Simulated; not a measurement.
Computed results, one entry a study.

```
Angle-resolved view of monolayer MgCl2, strain +2 %
1.0
     4.01215    0.00000    0.00000
     0.00000    4.01215    0.00000
     0.00000    0.00000   17.66194
Cl Mg
2 1
Direct
  0.00000 0.50000 0.57141
  0.50000 0.00000 0.42859
  0.50000 0.50000 0.50000
# method: DFT, PBEsol, plane-wave PAW, scalar-relativistic; PAW set soft_1
# program: unnamed code
# settings of one run: cutoff 420 eV, 8×8×1 k-mesh, Fermi-Dirac occupations, smearing width 0.02 eV, photon energies (21.2, 60, 600, 1486.7, 8047.8) eV, gaussian fwhm 0.1 eV, lorentzian fwhm at zero 0.1 eV, lorentzian slope 0.08 eV per eV, sample temperature 77 K, light unpolarised, analyser angle 54.7 deg from the beam (unpolarised) or the polarisation (linear), emission gaussian fwhm 0.5 eV, emission angle 30 deg from the normal, DOS method Gaussian, spectral half width 0.05 eV, supercell matrix ([1, 0, 0], [0, 1, 0], [0, 0, 1]), primitive lattice ([4.012153, 0.0, 0.0], [0.0, 4.012153, 0.0], [0.0, 0.0, 17.661943]) Å, paw, PAW set soft 1
# cost: 2 runs, 9.9 s in all on 4 threads of Arm Neoverse V2, shared host (the runs of this entry)
# notes: The program’s warnings: xc potential rough in thin density. The affinity uses the Kohn–Sham gap, which is too small, so the true affinity is lower and the true ionisation potential usually higher.
# ionisation potential: 8.05 eV
# electron affinity (Kohn–Sham): 2.80 eV
```

[Logs are printed without paths, hosts, clocks, repeated set-up lines and the standing remarks that a program may print on its own settings, such as how far it seeks lower states.]

[Hosts, paths, dates, database ids (printed as entryN), source tags and the programs' standing remarks are cut or masked in the printed files.]

[Maps of the electrostatic potential energy from the program leave out the sawtooth potential of an applied field or a dipole correction, so their vacuum need not be flat; work functions include it.]
